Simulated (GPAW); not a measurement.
Entries from a set of simulations; values are calculated unless marked as measured.

### How Li absorbs and reflects light

The structure is cubic, space group Im-3m (No. 229). Conventional cell: a = 3.509 Å, b = 3.509 Å, c = 3.509 Å, α = 90.00°, β = 90.00°, γ = 90.00°. Nearest to Li lie 8 Li at 3.04 Å.

* method: DFT, PBE, plane-wave PAW (GPAW data sets), scalar-relativistic, RPA, optical limit (and 2 further levels or steps)
* program: GPAW 26.7.0
* settings of one run: response mesh 20×20×20, line width 0.1 eV, carrier damping 0.05 eV, local field cutoff 50 eV, cutoff 450 eV, RPA kernel
* cost: 3 runs, 30 s in all on 1 thread of Arm Neoverse V2, shared host (the runs of this entry)
* notes: GPAW’s carrier term has the form −ωp²/(ω + i·rate)², which damps like twice the rate and fails at low energy, so the curves leave the lowest energies out. The carriers’ damping of 0.05 eV is typed, not computed; it shapes the response at the lowest energies.
* main peak of the optical conductivity above 1 eV, first axis: 4.87 eV
* centre of weight of the strongest loss peak in the window, first axis: 7.21 eV

At this level (PBE, RPA) Li is a metal; it reflects 97 % at 550 nm. A polished face would reflect 96 % of daylight and look near white (CIE x = 0.314, y = 0.330 under D65).

[Hosts, paths, dates, database ids (printed as entryN), source tags and the programs' standing remarks are cut or masked in the printed files.]
